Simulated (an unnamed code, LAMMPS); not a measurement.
# Binding across the interface in amorphous film on crystalline C, (100) (216 atoms)

How much energy holds the two parts of amorphous film on crystalline C, (100) (216 atoms) together, and how does it fall off with distance?

Main program and level: unnamed code; Kohn-Sham DFT, RPBE, PAW (set soft_2), plane waves.

**1. The starting structure**

The cell holds 216 atoms: 216 C. Cell: a = 10.698 Å, b = 10.698 Å, c = 22.983 Å, α = 90.0°, β = 90.0°, γ = 90.0°. It derives from C (diamond C). A 3 x 3 x 3 block of diamond C (a = 3.566 Å) with its (100) planes normal to z; the lower 33 % held fixed, the rest melted at 8000 K for 10 ps and cooled to 300 K at 100 K/ps with the Tersoff potential (Tersoff, Phys. Rev. B 39, 5566 (1989)); then all atoms free for 10 ps at 300 K, under 12 Å of vacuum. Regions: crystal, 72 atoms (72 C); amorphous, 144 atoms (144 C). Vacuum lies along c.

Limits known from the start: The network of bonds at the start is that of the classical potential that made the cell, and needn't be the one that DFT or experiment would give. The main run has no spin polarisation, so any moments at edges, vacancies or dangling bonds can't form in it. The Brillouin zone is sampled at Γ only, in a cell whose shortest periodic width is 11 Å.

**2. Single point at the start**

The forces at the start show how far the geometry lies from a minimum of this functional.

input.yaml reads:

```yaml
crystal:
  lattice:
    - [10.698, 0.0, 0.0]
    - [0.0, 10.698, 0.0]
    - [0.0, 0.0, 22.98329]
  atoms:
    - { symbol: C, position: [0.08793, 0.09528, 0.90194] }
    - { symbol: C, position: [0.17586, 0.18205, 0.93292] }
    - { symbol: C, position: [0.08884, 0.26729, 0.97147] }
    - { symbol: C, position: [0.17532, 0.35245, 0.00901] }
    - { symbol: C, position: [0.26162, 0.09931, 0.97454] }
    - { symbol: C, position: [0.34435, 0.18563, 0.01294] }
    - { symbol: C, position: [0.2568, 0.26893, 0.89825] }
    - { symbol: C, position: [0.34112, 0.35113, 0.93038] }
    - { symbol: C, position: [0.09233, 0.43696, 0.89831] }
    - { symbol: C, position: [0.17329, 0.52796, 0.93109] }
    - { symbol: C, position: [0.08876, 0.60427, 0.97205] }
    - { symbol: C, position: [0.1725, 0.68796, 0.01096] }
    - { symbol: C, position: [0.25887, 0.43718, 0.9712] }
    - { symbol: C, position: [0.33711, 0.51772, 0.01287] }
    - { symbol: C, position: [0.25796, 0.6138, 0.89708] }
    - { symbol: C, position: [0.34043, 0.68842, 0.9344] }
    - { symbol: C, position: [0.08982, 0.76998, 0.90015] }
    - { symbol: C, position: [0.17171, 0.85447, 0.93521] }
    - { symbol: C, position: [0.08609, 0.93291, 0.97382] }
    - { symbol: C, position: [0.17122, 0.01674, 0.01389] }
    - { symbol: C, position: [0.25889, 0.77213, 0.97318] }
    - { symbol: C, position: [0.34328, 0.85588, 0.01789] }
    - { symbol: C, position: [0.25054, 0.9397, 0.90301] }
    - { symbol: C, position: [0.33856, 0.0184, 0.93658] }
    - { symbol: C, position: [0.42151, 0.09924, 0.90258] }
    - { symbol: C, position: [0.50665, 0.18937, 0.93062] }
    - { symbol: C, position: [0.42506, 0.2689, 0.97014] }
    - { symbol: C, position: [0.50616, 0.35395, 0.01179] }
    - { symbol: C, position: [0.5915, 0.10622, 0.97374] }
    - { symbol: C, position: [0.67923, 0.18752, 0.01256] }
    - { symbol: C, position: [0.5886, 0.27561, 0.89939] }
    - { symbol: C, position: [0.6734, 0.35545, 0.93298] }
    [... 178 atom lines left out ...]
    - { symbol: C, position: [0.54293, 0.86046, 0.27586] }
    - { symbol: C, position: [0.79592, 0.401, 0.31894] }
    - { symbol: C, position: [0.97209, 0.45625, 0.24604] }
    - { symbol: C, position: [0.04796, 0.23795, 0.1542] }
    - { symbol: C, position: [0.68095, 0.34271, 0.28077] }
    - { symbol: C, position: [0.0048, 0.67683, 0.08729] }
kpoints:
  mp_grid: { grid: [1, 1, 1] }
hamiltonian:
  xc: rpbe
scf:
  occupations: { method: gaussian, width: 0.05 }
output:
  forces: true
```

Started as:

```console
$ dft run input.yaml --threads 4 --pin off --max-ram 8192MiB --backend cpu --events-out ev --progress --plain --runs-dir out
```

Numbers of over 12 decimals in the logs are rounded to 6 here.

The log of the run:

```text
[...]
Pseudopotentials: kind: paw
Pseudopotential: C, paw, valence charge 4, recommended cutoff 420 eV (normal), C.paw
[... 5 lines on functional and potentials left out ...]
Crystal: 216 atoms, lattice volume = 2630.373 Å³
Basis set: ecut = 420 eV, 51353 PW (Γ), exchange–correlation on 144×144×320 points (8 copies of the dense FFT grid, shifted against one another)
Bands: 648, of which v1, the nominal top of the filled ones, is band 432 counted from 1 (431 counted from 0)
Symmetry: 1 space group operations
Space group: P1 (ITA 1), of the structure as read, at distance tolerance 1.4e-4 Å
k-points: 1
[... 4 lines on functional and potentials left out ...]
Initial density: superposition of atomic densities (neutral atoms: chi_scale 0, normalization atom), corrected by the library's trained network
Initial wavefunctions: pseudopotential atomic-orbital guess
[...]
SCF iter   1: F=—  HF=-54273.127656 eV  |F-HF|=—  |Δ(HF+E_count)|=         —  Δρ=3.30e-2  dr2=4.40e2  ethr=1.77e-3  ⟨swp⟩=7.0  Hψ=3270  notcnv=0  defer=166
preconditioner: auto → LDOS  [insulator: Δε(μ)=0.109 eV  Ē_g=14.425 eV  σ=0.050 eV  W_gap=0.87  n_scr=508 (ndim 8)  ℏωp=21.3 eV  f_vac=0.378  D(μ)=15.48/eV (n_scr^D=54)  ε∞_Penn≈3.2  β→1.0]
[...]
SCF iter  18: F=—  HF=-54264.579875 eV  |F-HF|=—  |Δ(HF+E_count)|=   8.06e-8  Δρ=1.39e-6  dr2=1.07e-7  ethr=1.16e-11  ⟨swp⟩=4.0  Hψ=1550  notcnv=0
SCF iter  19: F=-54264.579875 eV  HF=-54264.579875 eV  |F-HF|=8.42e-9  |Δ(HF+E_count)|=   2.28e-8  Δρ=9.04e-7  dr2=4.25e-8  ethr=1.16e-11  ⟨swp⟩=3.0  Hψ=1253  notcnv=0
SCF 1 converged in 19 iterations: F = -54264.579875 eV  dr2 = 4.25e-8
[...]
SCF converged after 19 iterations
Free energy (F): -54264.579875 eV
Harris-Foulkes:  -54264.579875 eV  (|F-HF|=8.42e-9)
Internal energy: -54264.486606 eV  (E = F + TS)
E sigma→0 (E₀):  -54264.533241 eV
Entropy (-TS):   -0.093269 eV (-0.432 meV/atom)
Fermi energy:    3.348317 eV
--- Per-component energies (eV) ---
[...]
Σ components = -54264.579875   (vs F -54264.579875, Δ=0.00e0)
--- Forces (eV/Å), atoms counted from 1 ---
  atom   1  C      1.96424406     1.28404630    -1.40292847
  atom   2  C     -0.62198560     0.08442282     0.25540754
  atom   3  C      1.24326628     0.08734005     1.26684040
  atom   4  C     -0.59758495    -0.50734944     0.55385919
[...]
atom 216  C     -1.21035836     0.52518017    -2.13564357
  max |Σ_I F_I| component: 2.59e-5 eV/Å
```

The job ended after 63 s (4 threads of AMD EPYC 7R43, shared host; peak memory 4.1 GiB).

In the SCF lines HF is the Harris–Foulkes energy and dr2 the Hartree energy of the density residual, in eV; the loop may stop once dr2 is under the threshold and the program's other checks hold. Hψ counts applications of the Hamiltonian.

The r.m.s. force at the start is 1.2 eV/Å.

**3. Relaxation**

The atoms are relaxed in the fixed cell, aiming at the force tolerance of the input.

input.yaml reads:

```yaml
crystal:
  lattice:
    - [10.698, 0.0, 0.0]
    - [0.0, 10.698, 0.0]
    - [0.0, 0.0, 22.98329]
  atoms:
    [... the 216 atom lines of step 2 ...]
kpoints:
  mp_grid: { grid: [1, 1, 1] }
hamiltonian:
  xc: rpbe
scf:
  occupations: { method: gaussian, width: 0.05 }
output:
  forces: true
relax:
  f_tol: 0.05
  max_steps: 120
```

The log of the run:

```text
[...]
Crystal: 216 atoms, lattice volume = 2630.373 Å³
Basis set: ecut = 420 eV, 51353 PW (Γ), exchange–correlation on 144×144×320 points (8 copies of the dense FFT grid, shifted against one another)
Bands: 648, of which v1, the nominal top of the filled ones, is band 432 counted from 1 (431 counted from 0)
Symmetry: 1 space group operations
[...]
k-points: 1
[...]
SCF iter   1: F=—  HF=-54273.127658 eV  |F-HF|=—  |Δ(HF+E_count)|=         —  Δρ=3.30e-2  dr2=4.40e2  ethr=1.77e-3  ⟨swp⟩=7.0  Hψ=3270  notcnv=0  defer=166
[...]
SCF iter  12: F=—  HF=-54264.579858 eV  |F-HF|=—  |Δ(HF+E_count)|=   1.85e-5  Δρ=4.73e-5  dr2=1.06e-4  ethr=3.33e-8  ⟨swp⟩=2.0  Hψ=883  notcnv=0  defer=198
SCF iter  13: F=-54264.579842 eV  HF=-54264.579867 eV  |F-HF|=2.49e-5  |Δ(HF+E_count)|=   9.55e-6  Δρ=2.82e-5  dr2=4.20e-5  ethr=7.23e-9  ⟨swp⟩=2.0  Hψ=1582  notcnv=0
SCF 1 converged in 13 iterations: F = -54264.579842 eV  dr2 = 4.20e-5
[...]
relax step   1: F+E_penalty+E_count = -54264.57984245 eV  Δ(F+E_penalty+E_count) = +0.000e0 eV  max|allowed force component| = 3.916e0 eV/Å  Δτ_max = 0.0000 Å  (13 SCF iters, dr2 threshold 6.25e-5 eV, accepted)
[...]
relax step   2: F+E_penalty+E_count = -54279.51088866 eV  Δ(F+E_penalty+E_count) = -1.493e1 eV  max|allowed force component| = 2.860e0 eV/Å  Δτ_max = 0.1922 Å  (11 SCF iters, dr2 threshold 1.00e-4 eV, accepted)
[...]
relax step   3: F+E_penalty+E_count = -54285.42909698 eV  Δ(F+E_penalty+E_count) = -5.918e0 eV  max|allowed force component| = 2.075e0 eV/Å  Δτ_max = 0.1949 Å  (8 SCF iters, dr2 threshold 1.00e-4 eV, accepted)
relax step   4: F+E_penalty+E_count = -54289.06371026 eV  Δ(F+E_penalty+E_count) = -3.635e0 eV  max|allowed force component| = 2.075e0 eV/Å  Δτ_max = 0.1949 Å  (9 SCF iters, dr2 threshold 1.00e-4 eV, accepted)
relax step   5: F+E_penalty+E_count = -54292.88867827 eV  Δ(F+E_penalty+E_count) = -3.825e0 eV  max|allowed force component| = 2.438e0 eV/Å  Δτ_max = 0.1950 Å  (9 SCF iters, dr2 threshold 1.00e-4 eV, accepted)
relax step   6: F+E_penalty+E_count = -54299.51887942 eV  Δ(F+E_penalty+E_count) = -6.630e0 eV  max|allowed force component| = 3.554e0 eV/Å  Δτ_max = 0.1949 Å  (11 SCF iters, dr2 threshold 1.00e-4 eV, accepted)
relax step   7: F+E_penalty+E_count = -54306.45355525 eV  Δ(F+E_penalty+E_count) = -6.935e0 eV  max|allowed force component| = 3.382e0 eV/Å  Δτ_max = 0.1949 Å  (10 SCF iters, dr2 threshold 1.00e-4 eV, accepted)
relax step   8: F+E_penalty+E_count = -54309.83157872 eV  Δ(F+E_penalty+E_count) = -3.378e0 eV  max|allowed force component| = 3.234e0 eV/Å  Δτ_max = 0.1951 Å  (12 SCF iters, dr2 threshold 1.00e-4 eV, accepted)
relax step   9: F+E_penalty+E_count = -54313.21994842 eV  Δ(F+E_penalty+E_count) = -3.388e0 eV  max|allowed force component| = 5.383e0 eV/Å  Δτ_max = 0.1951 Å  (12 SCF iters, dr2 threshold 1.00e-4 eV, accepted)
relax step  10: F+E_penalty+E_count = -54316.55688161 eV  Δ(F+E_penalty+E_count) = -3.337e0 eV  max|allowed force component| = 3.389e0 eV/Å  Δτ_max = 0.2000 Å  (12 SCF iters, dr2 threshold 1.00e-4 eV, accepted)
relax step  11: F+E_penalty+E_count = -54318.11301734 eV  Δ(F+E_penalty+E_count) = -1.556e0 eV  max|allowed force component| = 3.070e0 eV/Å  Δτ_max = 0.1945 Å  (8 SCF iters, dr2 threshold 1.00e-4 eV, accepted)
relax step  12: F+E_penalty+E_count = -54319.12145395 eV  Δ(F+E_penalty+E_count) = -1.008e0 eV  max|allowed force component| = 1.651e0 eV/Å  Δτ_max = 0.2000 Å  (9 SCF iters, dr2 threshold 1.00e-4 eV, accepted)
relax step  13: F+E_penalty+E_count = -54320.05780811 eV  Δ(F+E_penalty+E_count) = -9.364e-1 eV  max|allowed force component| = 1.064e0 eV/Å  Δτ_max = 0.1979 Å  (9 SCF iters, dr2 threshold 1.00e-4 eV, accepted)
relax step  14: F+E_penalty+E_count = -54320.69059347 eV  Δ(F+E_penalty+E_count) = -6.328e-1 eV  max|allowed force component| = 2.896e0 eV/Å  Δτ_max = 0.1253 Å  (9 SCF iters, dr2 threshold 1.00e-4 eV, accepted)
relax step  15: F+E_penalty+E_count = -54321.43524064 eV  Δ(F+E_penalty+E_count) = -7.446e-1 eV  max|allowed force component| = 2.152e0 eV/Å  Δτ_max = 0.1901 Å  (10 SCF iters, dr2 threshold 1.00e-4 eV, accepted)
relax step  16: F+E_penalty+E_count = -54321.84654897 eV  Δ(F+E_penalty+E_count) = -4.113e-1 eV  max|allowed force component| = 1.081e0 eV/Å  Δτ_max = 0.0932 Å  (8 SCF iters, dr2 threshold 1.00e-4 eV, accepted)
relax step  17: F+E_penalty+E_count = -54322.16349697 eV  Δ(F+E_penalty+E_count) = -3.169e-1 eV  max|allowed force component| = 9.580e-1 eV/Å  Δτ_max = 0.1041 Å  (7 SCF iters, dr2 threshold 1.00e-4 eV, accepted)
relax step  18: F+E_penalty+E_count = -54322.45475151 eV  Δ(F+E_penalty+E_count) = -2.913e-1 eV  max|allowed force component| = 1.065e0 eV/Å  Δτ_max = 0.1695 Å  (8 SCF iters, dr2 threshold 1.00e-4 eV, accepted)
relax step  19: F+E_penalty+E_count = -54322.58883440 eV  Δ(F+E_penalty+E_count) = -1.341e-1 eV  max|allowed force component| = 2.282e0 eV/Å  Δτ_max = 0.1632 Å  (10 SCF iters, dr2 threshold 1.00e-4 eV, accepted)
relax step  20: F+E_penalty+E_count = -54322.91143556 eV  Δ(F+E_penalty+E_count) = -3.226e-1 eV  max|allowed force component| = 6.060e-1 eV/Å  Δτ_max = 0.0772 Å  (9 SCF iters, dr2 threshold 1.00e-4 eV, accepted)
relax step  21: F+E_penalty+E_count = -54323.23413368 eV  Δ(F+E_penalty+E_count) = -3.227e-1 eV  max|allowed force component| = 1.042e0 eV/Å  Δτ_max = 0.0883 Å  (12 SCF iters, dr2 threshold 2.59e-5 eV, accepted)
relax step  22: F+E_penalty+E_count = -54323.50177784 eV  Δ(F+E_penalty+E_count) = -2.676e-1 eV  max|allowed force component| = 2.596e0 eV/Å  Δτ_max = 0.1956 Å  (8 SCF iters, dr2 threshold 7.65e-5 eV, accepted)
relax step  23: F+E_penalty+E_count = -54323.91452211 eV  Δ(F+E_penalty+E_count) = -4.127e-1 eV  max|allowed force component| = 9.952e-1 eV/Å  Δτ_max = 0.0749 Å  (7 SCF iters, dr2 threshold 1.00e-4 eV, accepted)
relax step  24: F+E_penalty+E_count = -54324.20586713 eV  Δ(F+E_penalty+E_count) = -2.913e-1 eV  max|allowed force component| = 1.123e0 eV/Å  Δτ_max = 0.0832 Å  (7 SCF iters, dr2 threshold 1.00e-4 eV, accepted)
[...]
relax step  28: F+E_penalty+E_count = -54325.27768844 eV  Δ(F+E_penalty+E_count) = -1.705e-1 eV  max|allowed force component| = 7.615e-1 eV/Å  Δτ_max = 0.0849 Å  (10 SCF iters, dr2 threshold 1.00e-4 eV, accepted)
relax step  29: F+E_penalty+E_count = -54325.42399860 eV  Δ(F+E_penalty+E_count) = -1.463e-1 eV  max|allowed force component| = 6.981e-1 eV/Å  Δτ_max = 0.0672 Å  (10 SCF iters, dr2 threshold 1.00e-4 eV, accepted)
relax step  30: F+E_penalty+E_count = -54325.66488778 eV  Δ(F+E_penalty+E_count) = -2.409e-1 eV  max|allowed force component| = 9.015e-1 eV/Å  Δτ_max = 0.1913 Å  (12 SCF iters, dr2 threshold 1.00e-4 eV, accepted)
relax step  31: F+E_penalty+E_count = -54325.86440104 eV  Δ(F+E_penalty+E_count) = -1.995e-1 eV  max|allowed force component| = 7.032e-1 eV/Å  Δτ_max = 0.0633 Å  (8 SCF iters, dr2 threshold 1.00e-4 eV, accepted)
relax step  32: F+E_penalty+E_count = -54326.01218466 eV  Δ(F+E_penalty+E_count) = -1.478e-1 eV  max|allowed force component| = 3.727e-1 eV/Å  Δτ_max = 0.1331 Å  (10 SCF iters, dr2 threshold 1.00e-4 eV, accepted)
relax step  33: F+E_penalty+E_count = -54326.03196334 eV  Δ(F+E_penalty+E_count) = -1.978e-2 eV  max|allowed force component| = 3.421e-1 eV/Å  Δτ_max = 0.0430 Å  (10 SCF iters, dr2 threshold 3.90e-5 eV, accepted)
relax step  34: F+E_penalty+E_count = -54326.04526059 eV  Δ(F+E_penalty+E_count) = -1.330e-2 eV  max|allowed force component| = 1.511e-1 eV/Å  Δτ_max = 0.0221 Å  (8 SCF iters, dr2 threshold 3.29e-5 eV, accepted)
relax step  35: F+E_penalty+E_count = -54326.04813726 eV  Δ(F+E_penalty+E_count) = -2.877e-3 eV  max|allowed force component| = 9.925e-2 eV/Å  Δτ_max = 0.0112 Å  (9 SCF iters, dr2 threshold 4.46e-6 eV, accepted)
[...]
relax step  36: F+E_penalty+E_count = -54326.04941043 eV  Δ(F+E_penalty+E_count) = -1.273e-3 eV  max|allowed force component| = 3.033e-2 eV/Å  Δτ_max = 0.0042 Å  (12 SCF iters, accepted)
SCF converged after 12 iterations
Free energy (F): -54326.049410 eV
[...]
Internal energy: -54325.997745 eV  (E = F + TS)
E sigma→0 (E₀):  -54326.023578 eV
Entropy (-TS):   -0.051665 eV (-0.239 meV/atom)
Fermi energy:    4.068890 eV
[...]
Σ components = -54326.049410   (vs F -54326.049410, Δ=0.00e0)
--- Forces (eV/Å), atoms counted from 1 ---
  atom   1  C      0.00225469     0.00051160     0.00042368
  atom   2  C     -0.00017498     0.00003422    -0.00059756
  atom   3  C      0.00496103     0.00432777    -0.00595170
  atom   4  C      0.00271659     0.00088384    -0.00190497
[...]
atom 216  C     -0.00098636    -0.00161180     0.00131705
  max |Σ_I F_I| component: 9.89e-5 eV/Å
--- Relaxed structure (36 steps of the walk, 36 accepted, 0 SCFs on fresh bases) ---
  F+E_penalty+E_count = -54326.04941043 eV   max|allowed force component| = 3.033e-2 eV/Å
  atoms:
    - { symbol: C, position: [0.053137, 0.129823, 0.903320] }
    - { symbol: C, position: [0.171655, 0.182784, 0.932044] }
    - { symbol: C, position: [0.096300, 0.258062, 0.976879] }
    - { symbol: C, position: [0.171173, 0.339795, 0.016506] }
[...]
- { symbol: C, position: [-0.00177618, 0.653165, 0.083326] }
```

It took 21 min on 4 threads; peak memory 4.2 GiB; 81 min of CPU time.

The relaxation converged after 36 steps, 61.5 eV below its start, with a largest force component of 0.030 eV/Å.

(Part 1 of 3 ends here.)

[Logs are printed without paths, hosts, clocks, repeated set-up lines and the standing remarks that a program may print on its own settings, such as how far it seeks lower states.]

[Hosts, paths, dates, database ids (printed as entryN), source tags and the programs' standing remarks are cut or masked in the printed files.]
